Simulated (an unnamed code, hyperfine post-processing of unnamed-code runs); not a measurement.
# Fe2P2O7: paramagnetic NMR shifts, part 2 of 2

Wanted: contact shifts and dipolar anisotropies of 31P and 17O in paramagnetic Fe2P2O7 at 340 K.

DFT, r2SCAN, plane-wave PAW, default files, collinear spin, scalar-relativistic.

So far. Step 2 (All moments parallel): Spin density in the ac plane at fractional y = 0.377, with atoms of O within 0.2 Å of it.

In doubt: where a d or f shell is part filled, a hybrid can land on a higher state (unnamed code), so the values of those runs are not to be relied on.

### 3. Reversing single moments

Above the ordering point the moments are not free: their couplings set the Weiss constant, which scales every shift. Reversing one ion measures these couplings, and shows at once how much of each shift that ion sends.

Input file input.yaml:

```yaml
crystal:
  lattice:
    - [4.495, 0.0, 0.0]
    - [-0.8239855936, 5.1934995808, 0.0]
    - [-0.7605921651, -1.431078769, 5.2404915763]
  atoms:
    - { symbol: Fe, position: [0.4803591419, 0.3179004809, 0.698867224], spin: -3.4 }
    - { symbol: Fe, position: [0.5196408581, 0.6820995191, 0.301132776], spin: 3.4 }
    - { symbol: P, position: [0.0921989302, 0.7840898387, 0.7864055115] }
    - { symbol: P, position: [0.9078010698, 0.2159101613, 0.2135944885] }
    - { symbol: O, position: [0.2817921315, 0.6233549347, 0.9203408456] }
    - { symbol: O, position: [0.7182078685, 0.3766450653, 0.0796591544] }
    - { symbol: O, position: [0.2768761429, 0.936216456, 0.6346699376] }
    - { symbol: O, position: [0.7231238571, 0.063783544, 0.3653300624] }
    - { symbol: O, position: [0.2126019349, 0.3824168913, 0.3700118168] }
    - { symbol: O, position: [0.7873980651, 0.6175831087, 0.6299881832] }
    - { symbol: O, position: [0.0, 0.0, 0.0] }
magnetization:
  spin_polarized: true
kpoints:
  mp_grid: { grid: [5, 4, 4] }
scf:
  lower_state_search: "off"
  occupations: { method: fermi_dirac, width: 0.02 }
hamiltonian:
  xc: r2scan
output:
  efg: { contact_densities: true, quadrupole_moments_barn: { O: -0.02558 } }
  forces: false
```

Started as:

```
> dft run input.yaml --threads 4 --pin off --max-ram 8192MiB --backend cpu --events-out ev --progress --plain --runs-dir out
```

The program printed:

```text
[a pick of lines, long numbers rounded; other set-up, energy and force rows are left out]
[...]
atom   1  Fe V_zz =   +14.564320   η = 0.5169   by run symmetry: allowed
[...]
atom   2  Fe V_zz =   +14.564311   η = 0.5169   by run symmetry: allowed
[...]
atom   3  P  V_zz =    +6.427504   η = 0.0414   by run symmetry: allowed
[...]
atom   4  P  V_zz =    +6.427504   η = 0.0414   by run symmetry: allowed
[...]
atom   5  O  V_zz =    +9.124670   η = 0.6053   by run symmetry: allowed   C_q = -5.6438 MHz
[...]
atom   6  O  V_zz =    +9.124669   η = 0.6053   by run symmetry: allowed   C_q = -5.6438 MHz
[...]
atom   7  O  V_zz =    +9.376468   η = 0.5080   by run symmetry: allowed   C_q = -5.7995 MHz
[...]
atom   8  O  V_zz =    +9.376467   η = 0.5080   by run symmetry: allowed   C_q = -5.7995 MHz
[...]
atom   9  O  V_zz =    +9.626802   η = 0.5578   by run symmetry: allowed   C_q = -5.9544 MHz
[...]
atom  10  O  V_zz =    +9.626802   η = 0.5578   by run symmetry: allowed   C_q = -5.9544 MHz
[...]
atom  11  O  V_zz =   +15.708182   η = 0.0638   by run symmetry: allowed   C_q = -9.7159 MHz
[...]
```

It took 92 s on 4 threads of Arm Neoverse V1, shared host; peak memory 1 GiB.

The parallel state has -14474.5804 eV at zero smearing. Each flip reverses one ion with all its periodic images. It gives an energy and, by half the change of the contact field, the share of that set of ions in each shift at 340 K (ppm; atoms of one site can get unlike shares):

```tsv
atom reversed	energy (eV)	change (meV)	P	O(1)	O(2)	O(3)	O(4)
Fe1	-14474.5721	8.3	4990 / 9110	16300 / 17500	8830 / 17900	16900 / 18200	2200
```

In mean-field theory Θ = ΔE (S + 1) / (6 S k_B): Θ = 24 K. Couplings between an ion and its own images are missing, but in this cell they lie beyond the nearest magnetic neighbours. Θ = 0 is used for the shifts.

### 4. Other levels of theory

Spin transfer to the ligands hangs on how far the functional delocalises the open shell, so other levels show how much the fields depend on it.

Contact fields (T) with all moments parallel; times on 4 threads of Arm Neoverse V1, shared host. HSE06 ran on a 3×3×3 mesh, against 5×4×4 for the first row. r2SCANh ran on a 3×3×3 mesh, against 5×4×4 for the first row. Each level takes the cutoff that its files ask for.

```tsv
level	moment (μB)	time	P	O(1)	O(2)	O(3)	O(4)
r2SCAN	8.00	62 s	3.57	8.55	6.77	8.88	1.12
PBEsol	8.00	18 s	3.31	8.43	6.23	8.65	1.35
r2SCAN +U Fe 1 eV	8.00	66 s	3.46	8.07	6.38	8.42	1.05
HSE06 (in doubt)	8.00	95 s	2.97	7.45	5.62	7.73	0.872
r2SCANh (in doubt)	8.00	2.9 min	3.21	8.15	6.43	8.50	0.947
```

### 5. From fields to shifts

The shift is δ = B · g μB (S + 1) / (3 k_B (T − Θ)) with g = 2; at 340 K and Θ = 0 K one tesla gives 3951 ppm. The anisotropy is a sum over point dipoles on the Fe ions, scaled alike; on atoms bound to Fe, spin in their own p shell adds an anisotropy that this leaves out.

```tsv
site	nucleus	δ_iso (ppm)	with the calculated Θ	reduced anisotropy (ppm)	asymmetry
P	31P	14100	15200	-521	0.31
O(1)	17O	33800	36400	-2640	0.80
O(2)	17O	26800	28800	3180	0.55
O(3)	17O	35100	37800	-2860	0.56
O(4)	17O	4410	4750	-522	0.73
```

The reduced anisotropy is δ_zz − δ_iso, with zz the principal value farthest from δ_iso. The Weiss constant adds its own doubt: exchange couplings from semilocal functionals can miss even their sign, and a Θ lower by 100 K would lower every shift by 23 %.

31P MAS at 11.7 T (201.8 MHz), 62.5 kHz, 340 K; contact and dipolar shift alone, no orbital or quadrupolar part; lines under 1.5 % of the strongest are left out. Lines of the NMR spectrum (strongest = 100):

```tsv
position (ppm)	label	intensity
13482.1	P -2	6.6
13791.8	P -1	17
14101.4	P centre	100
14411.1	P +1	27
14720.7	P +2	2.3
```

### 6. What came out

* spin of Fe: 2.00
* Weiss constant, mean field (rough, not used): 24 K
* 31P contact shift at 340 K, Θ = 0 K: 14100 ppm
* 17O contact shift at 340 K, Θ = 0 K: 33800, 26800, 35100, 4410 ppm

What this shows: At 340 K the Fe moments shift 31P on P by 14100 ppm, 17O on O(1) by 33800 ppm, 17O on O(2) by 26800 ppm, 17O on O(3) by 35100 ppm and 17O on O(4) by 4410 ppm, scaled with a pure Curie law. No measured Weiss constant is at hand, and the one from single flips is too rough to scale with, so the shifts are given for a pure Curie law; each 30 K of Θ would move them by about 9 %. The calculated Θ of 24 K would multiply them by 1.08. Over the levels shown that keep the moment and carry no mark, the field at P runs from 3.31 T (PBEsol) to 3.57 T (r2SCAN). 2 further runs of this session (trial settings, or flips that did not finish) are not shown. All this holds only well above the ordering temperature and the strongest exchange, neither of which is computed. The orbital (chemical) shift and the pseudocontact shift from g anisotropy are not included. The moment is taken as spin only; Fe in this state can carry an orbital part, which raises the real effective moment. For anions bound to the magnetic ion the point-dipole anisotropy lacks the spin in their own p orbitals, and their lines are broad and relax fast. The dipole sum is for a spherical crystallite; bulk susceptibility, which broadens real lines, and quadrupolar couplings are left out.

[Logs are printed without paths, hosts, clocks, repeated set-up lines and the standing remarks that a program may print on its own settings, such as how far it seeks lower states.]

[Hosts, paths, dates, database ids (printed as entryN), source tags and the programs' standing remarks are cut or masked in the printed files.]
